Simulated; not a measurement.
**Ca_Ga (+1) in a 72-atom cell of GaN (P6_3mc)**

One charge state (+1) of a substitutional impurity in GaN (P6_3mc), run in a cell of 72 host atoms with 1 Ga taken out and 1 Ca put in.

Main program and level: unnamed code; plane-wave PAW DFT, r2SCAN; relaxation and single points of a defect supercell at fixed charge in a uniform background.

### 1. Set-up

The cell holds 72 atoms: 35 Ga, 36 N and 1 Ca. Cell: a = 9.550 Å, b = 9.550 Å, c = 10.368 Å, α = 90.0°, β = 90.0°, γ = 120.0°. It derives from GaN (space group P6_3mc). Nearest the centre at fractional (0.444, 0.556, 0.500): Ca34 at 0.00 Å, N11 at 1.95 Å, N43 at 1.95 Å, N35 at 1.95 Å, N40 at 1.95 Å, Ga9 at 3.18 Å, Ga13 at 3.18 Å, Ga41 at 3.18 Å. The cell carries charge +1.

Coordinates:

```xyz
72
Lattice="9.5498 0.0000 0.0000 -4.7749 8.2704 0.0000 0.0000 0.0000 10.3677" Properties=species:S:1:pos:R:3 pbc="T T T"
Ga    1.5916    0.9189    2.5873
Ga    0.0000    1.8379    5.1792
N     1.5916    0.9189    4.5405
N     0.0000    1.8379    1.9486
Ga    1.5916    0.9189    7.7711
Ga    0.0000    1.8379   10.3630
N     1.5916    0.9189    9.7243
N     0.0000    1.8379    7.1324
Ga    0.0000    3.6757    2.5873
Ga   -1.5916    4.5947    5.1792
N     0.0000    3.6757    4.5405
N    -1.5916    4.5947    1.9486
Ga    0.0000    3.6757    7.7711
Ga   -1.5916    4.5947   10.3630
N     0.0000    3.6757    9.7243
N    -1.5916    4.5947    7.1324
Ga   -1.5916    6.4325    2.5873
Ga   -3.1833    7.3515    5.1792
N    -1.5916    6.4325    4.5405
N    -3.1833    7.3515    1.9486
Ga   -1.5916    6.4325    7.7711
Ga   -3.1833    7.3515   10.3630
N    -1.5916    6.4325    9.7243
N    -3.1833    7.3515    7.1324
Ga    4.7749    0.9189    2.5873
Ga    3.1833    1.8379    5.1792
N     4.7749    0.9189    4.5405
N     3.1833    1.8379    1.9486
Ga    4.7749    0.9189    7.7711
Ga    3.1833    1.8379   10.3630
N     4.7749    0.9189    9.7243
N     3.1833    1.8379    7.1324
Ga    3.1833    3.6757    2.5873
Ca    1.5916    4.5947    5.1792
N     3.1833    3.6757    4.5405
N     1.5916    4.5947    1.9486
Ga    3.1833    3.6757    7.7711
Ga    1.5916    4.5947   10.3630
N     3.1833    3.6757    9.7243
N     1.5916    4.5947    7.1324
Ga    1.5916    6.4325    2.5873
Ga    0.0000    7.3515    5.1792
N     1.5916    6.4325    4.5405
N     0.0000    7.3515    1.9486
Ga    1.5916    6.4325    7.7711
Ga    0.0000    7.3515   10.3630
N     1.5916    6.4325    9.7243
N     0.0000    7.3515    7.1324
Ga    7.9582    0.9189    2.5873
Ga    6.3665    1.8379    5.1792
N     7.9582    0.9189    4.5405
N     6.3665    1.8379    1.9486
Ga    7.9582    0.9189    7.7711
Ga    6.3665    1.8379   10.3630
N     7.9582    0.9189    9.7243
N     6.3665    1.8379    7.1324
Ga    6.3665    3.6757    2.5873
Ga    4.7749    4.5947    5.1792
N     6.3665    3.6757    4.5405
N     4.7749    4.5947    1.9486
Ga    6.3665    3.6757    7.7711
Ga    4.7749    4.5947   10.3630
N     6.3665    3.6757    9.7243
N     4.7749    4.5947    7.1324
Ga    4.7749    6.4325    2.5873
Ga    3.1833    7.3515    5.1792
N     4.7749    6.4325    4.5405
N     3.1833    7.3515    1.9486
Ga    4.7749    6.4325    7.7711
Ga    3.1833    7.3515   10.3630
N     4.7749    6.4325    9.7243
N     3.1833    7.3515    7.1324
```

The host's dielectric constants go in as inputs: (5.83, 5.83, 6.02) for the electrons alone, (10.10, 10.10, 11.19) with the ions, computed on the host (DFPT, PBEsol, on the r2SCAN cell), and a cell off the functional's own equilibrium shifts the ionic part.

The cell's shortest repeat is 9.5 Å.

### 2. Relaxation, r2SCAN

Each atom starts 0.05 Å or so off its site in a random direction: a symmetric start keeps its symmetry, and would miss off-centre moves and Jahn–Teller distortions. Forces are taken at one point at (¼, ¼, ¼). The cell holds 1 electron fewer than the neutral one, with a uniform background that keeps it neutral on the whole.

A first try with fixed occupations did not converge (60 cycles in all, 1.8 min). This run has a Fermi–Dirac width of 0.01 eV.

qp1.relax_smeared/input.yaml

```yaml
crystal:
  lattice:
    - [9.54981763, 0.0, 0.0]
    - [-4.77490882, 8.27038467, 0.0]
    - [0.0, 0.0, 10.36766323]
  atoms:
    - { symbol: Ga, position: [0.22222222, 0.11111111, 0.24955312] }
    - { symbol: Ga, position: [0.11111111, 0.22222222, 0.49955312] }
    - { symbol: "N", position: [0.22222222, 0.11111111, 0.43794688] }
    - { symbol: "N", position: [0.11111111, 0.22222222, 0.18794688] }
    - { symbol: Ga, position: [0.22222222, 0.11111111, 0.74955312] }
    - { symbol: Ga, position: [0.11111111, 0.22222222, 0.99955312] }
    - { symbol: "N", position: [0.22222222, 0.11111111, 0.93794688] }
    - { symbol: "N", position: [0.11111111, 0.22222222, 0.68794688] }
    - { symbol: Ga, position: [0.22222222, 0.44444444, 0.24955312] }
    - { symbol: Ga, position: [0.11111111, 0.55555556, 0.49955312] }
    - { symbol: "N", position: [0.22222222, 0.44444444, 0.43794688] }
    - { symbol: "N", position: [0.11111111, 0.55555556, 0.18794688] }
    - { symbol: Ga, position: [0.22222222, 0.44444444, 0.74955312] }
    - { symbol: Ga, position: [0.11111111, 0.55555556, 0.99955312] }
    - { symbol: "N", position: [0.22222222, 0.44444444, 0.93794688] }
    - { symbol: "N", position: [0.11111111, 0.55555556, 0.68794688] }
    - { symbol: Ga, position: [0.22222222, 0.77777778, 0.24955312] }
    - { symbol: Ga, position: [0.11111111, 0.88888889, 0.49955312] }
    - { symbol: "N", position: [0.22222222, 0.77777778, 0.43794688] }
    - { symbol: "N", position: [0.11111111, 0.88888889, 0.18794688] }
    - { symbol: Ga, position: [0.22222222, 0.77777778, 0.74955312] }
    - { symbol: Ga, position: [0.11111111, 0.88888889, 0.99955312] }
    - { symbol: "N", position: [0.22222222, 0.77777778, 0.93794688] }
    - { symbol: "N", position: [0.11111111, 0.88888889, 0.68794688] }
    - { symbol: Ga, position: [0.55555556, 0.11111111, 0.24955312] }
    - { symbol: Ga, position: [0.44444444, 0.22222222, 0.49955312] }
    - { symbol: "N", position: [0.55555556, 0.11111111, 0.43794688] }
    - { symbol: "N", position: [0.44444444, 0.22222222, 0.18794688] }
    - { symbol: Ga, position: [0.55555556, 0.11111111, 0.74955312] }
    - { symbol: Ga, position: [0.44444444, 0.22222222, 0.99955312] }
    - { symbol: "N", position: [0.55555556, 0.11111111, 0.93794688] }
    - { symbol: "N", position: [0.44444444, 0.22222222, 0.68794688] }
    - { symbol: Ga, position: [0.55555556, 0.44444444, 0.24955312] }
    - { symbol: Ca, position: [0.44444444, 0.55555556, 0.49955312] }
    - { symbol: "N", position: [0.55555556, 0.44444444, 0.43794688] }
    - { symbol: "N", position: [0.44444444, 0.55555556, 0.18794688] }
    - { symbol: Ga, position: [0.55555556, 0.44444444, 0.74955312] }
    - { symbol: Ga, position: [0.44444444, 0.55555556, 0.99955312] }
    - { symbol: "N", position: [0.55555556, 0.44444444, 0.93794688] }
    - { symbol: "N", position: [0.44444444, 0.55555556, 0.68794688] }
    - { symbol: Ga, position: [0.55555556, 0.77777778, 0.24955312] }
    - { symbol: Ga, position: [0.44444444, 0.88888889, 0.49955312] }
    - { symbol: "N", position: [0.55555556, 0.77777778, 0.43794688] }
    - { symbol: "N", position: [0.44444444, 0.88888889, 0.18794688] }
    - { symbol: Ga, position: [0.55555556, 0.77777778, 0.74955312] }
    - { symbol: Ga, position: [0.44444444, 0.88888889, 0.99955312] }
    - { symbol: "N", position: [0.55555556, 0.77777778, 0.93794688] }
    - { symbol: "N", position: [0.44444444, 0.88888889, 0.68794688] }
    - { symbol: Ga, position: [0.88888889, 0.11111111, 0.24955312] }
    - { symbol: Ga, position: [0.77777778, 0.22222222, 0.49955312] }
    - { symbol: "N", position: [0.88888889, 0.11111111, 0.43794688] }
    - { symbol: "N", position: [0.77777778, 0.22222222, 0.18794688] }
    - { symbol: Ga, position: [0.88888889, 0.11111111, 0.74955312] }
    - { symbol: Ga, position: [0.77777778, 0.22222222, 0.99955312] }
    - { symbol: "N", position: [0.88888889, 0.11111111, 0.93794688] }
    - { symbol: "N", position: [0.77777778, 0.22222222, 0.68794688] }
    - { symbol: Ga, position: [0.88888889, 0.44444444, 0.24955312] }
    - { symbol: Ga, position: [0.77777778, 0.55555556, 0.49955312] }
    - { symbol: "N", position: [0.88888889, 0.44444444, 0.43794688] }
    - { symbol: "N", position: [0.77777778, 0.55555556, 0.18794688] }
    - { symbol: Ga, position: [0.88888889, 0.44444444, 0.74955312] }
    - { symbol: Ga, position: [0.77777778, 0.55555556, 0.99955312] }
    - { symbol: "N", position: [0.88888889, 0.44444444, 0.93794688] }
    - { symbol: "N", position: [0.77777778, 0.55555556, 0.68794688] }
    - { symbol: Ga, position: [0.88888889, 0.77777778, 0.24955312] }
    - { symbol: Ga, position: [0.77777778, 0.88888889, 0.49955312] }
    - { symbol: "N", position: [0.88888889, 0.77777778, 0.43794688] }
    - { symbol: "N", position: [0.77777778, 0.88888889, 0.18794688] }
    - { symbol: Ga, position: [0.88888889, 0.77777778, 0.74955312] }
    - { symbol: Ga, position: [0.77777778, 0.88888889, 0.99955312] }
    - { symbol: "N", position: [0.88888889, 0.77777778, 0.93794688] }
    - { symbol: "N", position: [0.77777778, 0.88888889, 0.68794688] }
  host:
    repeats: [3, 3, 2]
    atoms:
      - { symbol: Ga, position: [0.66666667, 0.33333333, 0.49910624] }
      - { symbol: Ga, position: [0.33333333, 0.66666667, 0.99910624] }
      - { symbol: "N", position: [0.66666667, 0.33333333, 0.87589376] }
      - { symbol: "N", position: [0.33333333, 0.66666667, 0.37589376] }
total_charge: 1
basis:
  ecutwfc: 500
  xc_grid: 2
hamiltonian:
  xc: r2scan
  pseudopotentials: { kind: paw, paw: { folder: soft_1 } }
kpoints:
  mp_grid: { grid: [1, 1, 1], shift: [0.25, 0.25, 0.25] }
scf:
  occupations: { method: fermi_dirac, width: 0.01 }
  max_iter: 60
output:
  forces: true
  charged_corrections:
    epsilon: [5.83, 5.83, 6.02]
    static_epsilon: [10.1, 10.1, 11.19]
    defect_position: [0.444444, 0.555556, 0.499553]
relax:
  f_tol: 0.02
  max_steps: 80
  random_displacement: { amplitude: 0.05, seed: 5599 }
checkpoint:
  write: "../qp1.relax_smeared.run"
  compress: false
  write_wavefunctions: true
  write_every: 100000
```

Started as:

```
> dft run input.yaml --threads 4 --pin off --max-ram 15073MiB --backend cpu --events-out ev --progress --plain --runs-dir out
```

Numbers of over 12 decimals in the logs are rounded to 6 here.

Output:

```text
[... repeated set-up lines and file paths are left out, and long positions are rounded to six places ...]
Engine: dft, aarch64-unknown-linux-gnu
Pseudopotentials: kind: paw
Pseudopotential: Ga, paw, valence charge 13, recommended cutoff 500 eV (meta_gga), soft_1/Ga.paw
Pseudopotential: N, paw, valence charge 5, recommended cutoff 500 eV (meta_gga), soft_1/N.paw
Pseudopotential: Ca, paw, valence charge 10, recommended cutoff 500 eV (meta_gga), soft_1/Ca.paw
Functional definition: r2SCAN
  parameter k0 = 0.174
  parameter k1 = 0.065
  parameter a1 = 4.9479
  exchange = r2scan_x(k0 = k0, k1 = k1, a1 = a1)
  correlation = r2scan_c
Crystal: 72 atoms, lattice volume = 818.845 Å³
Basis set: ecut = 500 eV, 20899 PW (Γ), exchange–correlation on 144×144×160 points (8 copies of the dense FFT grid, shifted against one another)
Bands: 394, of which v1, the nominal top of the filled ones, is band 322 counted from 1 (321 counted from 0)
Symmetry: 1 space group operations
k-points: 1
Non-local potential: Ga, projectors of the file, l = 0: 2, l = 1: 2, l = 2: 3, l = 3: 1
Non-local potential: N, projectors of the file, l = 0: 2, l = 1: 2, l = 2: 1
Non-local potential: Ca, projectors of the file, l = 0: 3, l = 1: 2, l = 2: 2
PAW form: soft (Blöchl's): semilocal exchange-correlation on the pseudo side does not see the compensation charge
PAW frozen core: Ga, regenerated for the run's functional (the file was generated under x = pbe(κ = 0.804, μ = 0.219515), c = pbe(β = 0.066725))
PAW frozen core: N, regenerated for the run's functional (the file was generated under x = pbe(κ = 0.804, μ = 0.219515), c = pbe(β = 0.066725))
PAW frozen core: Ca, regenerated for the run's functional (the file was generated under x = pbe(κ = 0.804, μ = 0.219515), c = pbe(β = 0.066725))
PAW one-centre angular grid: Ga, 590 points (default); XC on 160 Gauss nodes
PAW one-centre angular grid: N, 302 points (default); XC on 160 Gauss nodes
PAW one-centre angular grid: Ca, 302 points (default); XC on 160 Gauss nodes
Initial density: superposition of atomic densities (chi_scale 0.1, normalization cell, long waves kept (reshape's long-wave potential 0.18 eV rms))
Initial wavefunctions: pseudopotential atomic-orbital guess
Functional: x = r2scan, c = r2scan; τ floored in thin density (d = 2e-4 eV/Å³)
SCF iter   1: F=—  HF=-148410.404192 eV  |F-HF|=—  |Δ(HF+E_count)|=         —  Δρ=1.20e-1  dr2=1.15e2  dr2_τ=1.04e1  ethr=3.10e-3  ⟨swp⟩=7.0  Hψ=1601  notcnv=0  defer=6
preconditioner: auto → Resta (q_TF=auto, 2.621 Å⁻¹)  ε∞=4.4  [insulator: Δε(μ)=0.110 eV  Ē_g=17.726 eV  σ=0.010 eV  W_gap=0.99  n_scr=236 (ndim 8)  ℏωp=32.9 eV  f_vac=0.000  D(μ)=1.60/eV (n_scr^D=0)  ε∞_Penn≈4.4]
SCF iter   2: F=—  HF=-148385.125353 eV  |F-HF|=—  |Δ(HF+E_count)|=    2.53e1  Δρ=5.42e-2  dr2=1.66e1  dr2_τ=1.50e0  ethr=3.10e-3  ⟨swp⟩=3.0  Hψ=788  notcnv=0  defer=65
SCF iter   3: F=—  HF=-148385.983394 eV  |F-HF|=—  |Δ(HF+E_count)|=   8.58e-1  Δρ=3.15e-2  dr2=1.08e1  dr2_τ=6.53e-1  ethr=2.57e-3  ⟨swp⟩=3.0  Hψ=663  notcnv=0  defer=65
SCF iter   4: F=—  HF=-148386.786059 eV  |F-HF|=—  |Δ(HF+E_count)|=   8.03e-1  Δρ=2.62e-2  dr2=8.02e0  dr2_τ=7.37e-1  ethr=1.68e-3  ⟨swp⟩=2.0  Hψ=782  notcnv=0  defer=65
SCF iter   5: F=—  HF=-148386.018882 eV  |F-HF|=—  |Δ(HF+E_count)|=   7.67e-1  Δρ=1.61e-2  dr2=3.61e0  dr2_τ=8.62e-2  ethr=1.25e-3  ⟨swp⟩=3.0  Hψ=444  notcnv=0  defer=65
SCF iter   6: F=—  HF=-148385.706839 eV  |F-HF|=—  |Δ(HF+E_count)|=   3.12e-1  Δρ=1.47e-2  dr2=2.97e0  dr2_τ=1.10e-1  ethr=5.61e-4  ⟨swp⟩=2.0  Hψ=460  notcnv=0  defer=65
SCF iter   7: F=—  HF=-148385.496874 eV  |F-HF|=—  |Δ(HF+E_count)|=   2.10e-1  Δρ=8.41e-3  dr2=8.73e-1  dr2_τ=3.83e-2  ethr=4.61e-4  ⟨swp⟩=3.0  Hψ=347  notcnv=0  defer=65
SCF iter   8: F=—  HF=-148385.410170 eV  |F-HF|=—  |Δ(HF+E_count)|=   8.67e-2  Δρ=3.98e-3  dr2=2.11e-1  dr2_τ=7.03e-3  ethr=1.36e-4  ⟨swp⟩=2.0  Hψ=389  notcnv=0  defer=65
SCF iter   9: F=—  HF=-148385.580282 eV  |F-HF|=—  |Δ(HF+E_count)|=   1.70e-1  Δρ=2.17e-2  dr2=6.25e0  dr2_τ=2.22e-1  ethr=3.28e-5  ⟨swp⟩=4.0  Hψ=665  notcnv=0  defer=65  recentre
SCF iter  10: F=—  HF=-148385.453890 eV  |F-HF|=—  |Δ(HF+E_count)|=   1.26e-1  Δρ=7.44e-3  dr2=9.01e-1  dr2_τ=2.61e-2  ethr=3.28e-5  ⟨swp⟩=2.0  Hψ=782  notcnv=0  defer=65
SCF iter  11: F=—  HF=-148385.415177 eV  |F-HF|=—  |Δ(HF+E_count)|=   3.87e-2  Δρ=4.52e-3  dr2=2.91e-1  dr2_τ=4.87e-3  ethr=3.28e-5  ⟨swp⟩=3.0  Hψ=363  notcnv=0  defer=65
SCF iter  12: F=—  HF=-148385.409029 eV  |F-HF|=—  |Δ(HF+E_count)|=   6.15e-3  Δρ=5.20e-3  dr2=3.28e-1  dr2_τ=1.47e-2  ethr=3.28e-5  ⟨swp⟩=2.0  Hψ=343  notcnv=0  defer=65
SCF iter  13: F=—  HF=-148385.403565 eV  |F-HF|=—  |Δ(HF+E_count)|=   5.46e-3  Δρ=1.81e-3  dr2=4.18e-2  dr2_τ=6.73e-4  ethr=3.28e-5  ⟨swp⟩=1.0  Hψ=329  notcnv=0  defer=65
SCF iter  14: F=—  HF=-148385.402824 eV  |F-HF|=—  |Δ(HF+E_count)|=   7.41e-4  Δρ=3.55e-4  dr2=1.93e-3  dr2_τ=7.57e-5  ethr=6.48e-6  ⟨swp⟩=1.0  Hψ=329  notcnv=0  defer=65
SCF iter  15: F=—  HF=-148385.403314 eV  |F-HF|=—  |Δ(HF+E_count)|=   4.90e-4  Δρ=1.49e-4  dr2=2.26e-4  dr2_τ=1.55e-5  ethr=3.00e-7  ⟨swp⟩=1.0  Hψ=394  notcnv=0  defer=65
SCF iter  16: F=—  HF=-148385.403323 eV  |F-HF|=—  |Δ(HF+E_count)|=   9.08e-6  Δρ=1.82e-4  dr2=4.37e-4  dr2_τ=2.37e-5  ethr=3.51e-8  ⟨swp⟩=2.0  Hψ=613  notcnv=0  defer=65
[...]
relax step   2: F+E_penalty+E_count = -148389.09120214 eV  Δ(F+E_penalty+E_count) = -3.688e0 eV  max|allowed force component| = 2.069e0 eV/Å  Δτ_max = 0.1874 Å  (15 SCF iters, dr2 threshold 1.00e-4 eV, accepted)
relax step   3: F+E_penalty+E_count = -148390.00720496 eV  Δ(F+E_penalty+E_count) = -9.160e-1 eV  max|allowed force component| = 1.560e-1 eV/Å  Δτ_max = 0.1642 Å  (11 SCF iters, dr2 threshold 1.00e-4 eV, accepted)
relax step   4: F+E_penalty+E_count = -148389.99988479 eV  Δ(F+E_penalty+E_count) = +7.320e-3 eV  max|allowed force component| = 2.613e-1 eV/Å  Δτ_max = 0.0400 Å  (11 SCF iters, dr2 threshold 1.52e-6 eV, rejected (line search))
relax step   5: F+E_penalty+E_count = -148390.01747662 eV  Δ(F+E_penalty+E_count) = -1.027e-2 eV  max|allowed force component| = 3.976e-2 eV/Å  Δτ_max = 0.0193 Å  (13 SCF iters, accepted)
[...]
relax step   6: F+E_penalty+E_count = -148390.01913753 eV  Δ(F+E_penalty+E_count) = -1.661e-3 eV  max|allowed force component| = 1.910e-2 eV/Å  Δτ_max = 0.0180 Å  (10 SCF iters, accepted)
NSCF: frozen V_eff on 1 k-points
the band table was solved once a step of the walk had ended and its energy, with any forces and stress, was formed, with the checks that follow a solve (1356 applications of the Hamiltonian). They found nothing against the state; [...]
iter 1 solved again at ethr=7.62e-12 eV; its pass at ethr=3.10e-3 eV (dr2=4.91e-8 eV) is discarded
SCF iter   1: F=—  HF=-148390.019138 eV  |F-HF|=—  |Δ(HF+E_count)|=         —  Δρ=2.12e-6  dr2=4.86e-8  dr2_τ=1.29e-9  ethr=7.62e-12  ⟨swp⟩=1.0  Hψ=1097  notcnv=0
SCF iter   2: F=-148390.019138 eV  HF=-148390.019138 eV  |F-HF|=3.14e-8  |Δ(HF+E_count)|=  6.69e-10  Δρ=1.74e-6  dr2=3.23e-8  dr2_τ=5.85e-10  ethr=7.54e-12  ⟨swp⟩=3.0  Hψ=1042  notcnv=0
SCF 7 converged in 2 iterations: F = -148390.019138 eV  dr2 = 3.23e-8
NSCF: frozen V_eff on 1 k-points
the band table was solved once a step of the walk had ended and its energy, with any forces and stress, was formed, with the checks that follow a solve (1103 applications of the Hamiltonian). They found nothing against the state; [...]
SCF converged after 2 iterations
Free energy (F): -148390.019138 eV
Harris-Foulkes:  -148390.019138 eV  (|F-HF|=3.14e-8)
Internal energy: -148390.007997 eV  (E = F + TS)
E sigma→0 (E₀):  -148390.013567 eV
Entropy (-TS):   -0.011140 eV (-0.155 meV/atom)
Fermi energy:    9.266494 eV
--- Per-component energies (eV) ---
  E_band       = -599.309318
  E_kinetic    = 8798.046067
  E_local      = -50666.284906  (includes V_loc(G=0)·N_el)
  E_nonlocal   = -1729.720102
  E_hartree    = 31892.838746
  E_xc         = -4235.798041
  E_vxc        = -5156.882556  (∫ρ·V_xc dr)
  E_paw        = -75948.992767  (= ΣΔE_a)
  E_vpaw       = -15912.605283  (= ΣTr[D̂ρ^β])
  E_aug_tail   = 0.000865  (compensation charges beyond the density's cutoff)
  E_vtau       = 282.459297  (kinetic-family band-sum trace: ∫τ·v_τ [+ j·A + Jᵃ·Aᵃ] dr)
  E_ewald      = -56475.955574
  E_core_change = -24.142285  (= ΣΔE_core)
  E_smearing   = -0.011140  (= −TS)
  E_closure    = -0.000000  (closes the sum)
  E_deformation_potential = 18.254552  (in the stress; not in F)
  Σ components = -148390.019138   (vs F -148390.019138, Δ=0.00e0)
--- Forces (eV/Å), atoms counted from 1 ---
  atom   1  Ga    -0.00036546     0.00109529     0.00472297
  atom   2  Ga     0.00851667     0.00194483     0.00824234
  [... 6 atoms left out ...]
  atom   9  Ga    -0.00172955     0.00397576    -0.00980273
  [... 1 atom left out ...]
  atom  11  N     -0.01074218    -0.00341284     0.01395962
  [... 1 atom left out ...]
  atom  13  Ga     0.00680041     0.01352135    -0.00882964
  [... 19 atoms left out ...]
  atom  33  Ga     0.00097584    -0.00035805    -0.00892338
  atom  34  Ca    -0.00158983     0.00457454    -0.00933685
  atom  35  N      0.01823734    -0.00937836     0.00874181
  [... 4 atoms left out ...]
  atom  40  N      0.00169504    -0.00327970    -0.01259034
  atom  41  Ga     0.00259050    -0.00142138    -0.00737644
  [... 1 atom left out ...]
  atom  43  N     -0.00851008     0.00144789     0.00198544
  [... 1 atom left out ...]
  atom  45  Ga    -0.00293068    -0.01022673    -0.01386887
  [... 27 atoms left out ...]
  max |Σ_I F_I| component: 2.44e-3 eV/Å
--- Charged-cell corrections in eV (Makov–Payne, q = +1.000 e, ε = [10.100, 10.100, 11.190]) ---
  F (periodic)     = -148390.019138  (uncorrected; the corrections below are reported, never added to it)
  E_corr1          = +0.209877  (monopole, q²α_M/2ε̄L, of the cell on which ε is isotropic)
  F Makov-Payne    = -148389.809261  (F + E_corr1; no measured alignment; for a localised charge, not one spread in a band: unchecked)
  no potential alignment in this run, which stands beside a crystal: run the host's input off dft write-host-input, and read the two finished runs by dft place-levels (neither reads a slab, a wire or a sheet, whose cell leaves a vacuum)
--- Band table (eV) ---
  k-point 0: bands = ["-30.0909", "-10.6241", "-10.6067", "-10.4950", [... 386 left out ...] "18.5858", "18.6229", "18.6969", "18.7135"]
--- Relaxed structure (6 steps of the walk, 5 accepted, 0 SCFs on fresh bases) ---
  F+E_penalty+E_count = -148390.01913753 eV   max|allowed force component| = 1.910e-2 eV/Å
  atoms:
    - { symbol: Ga, position: [0.221931, 0.111106, 0.248626] }
    - { symbol: Ga, position: [0.107356, 0.221016, 0.500658] }
    [... 6 atoms left out ...]
    - { symbol: Ga, position: [0.215800, 0.441260, 0.245074] }
    [... 1 atom left out ...]
    - { symbol: N, position: [0.188760, 0.430611, 0.428286] }
    [... 1 atom left out ...]
    - { symbol: Ga, position: [0.223081, 0.445477, 0.752968] }
    [... 19 atoms left out ...]
    - { symbol: Ga, position: [0.560404, 0.440802, 0.244452] }
    - { symbol: Ca, position: [0.446261, 0.554703, 0.487773] }
    - { symbol: N, position: [0.574600, 0.425892, 0.428270] }
    [... 4 atoms left out ...]
    - { symbol: N, position: [0.445172, 0.556202, 0.704906] }
    - { symbol: Ga, position: [0.559751, 0.785705, 0.245199] }
    [... 1 atom left out ...]
    - { symbol: N, position: [0.570764, 0.812687, 0.428574] }
    [... 1 atom left out ...]
    - { symbol: Ga, position: [0.555675, 0.778203, 0.753000] }
    [... 27 atoms left out ...]
```

Elapsed: 4.4 min, on 4 threads of Arm Neoverse V2, shared host; peak memory 2.8 GiB; 17 min of CPU time.

(Continued in part 2 of 2.)

[Logs are printed without paths, hosts, clocks, repeated set-up lines and the standing remarks that a program may print on its own settings, such as how far it seeks lower states.]

[Hosts, paths, dates, database ids (printed as entryN), source tags and the programs' standing remarks are cut or masked in the printed files.]

[A defect's name tells the site on which it was built; relaxed atoms can leave that site.]

[For some hosts the program warned that the k-mesh of the response run may be too coarse for force constants and the static dielectric constant; such warnings are not shown here.]
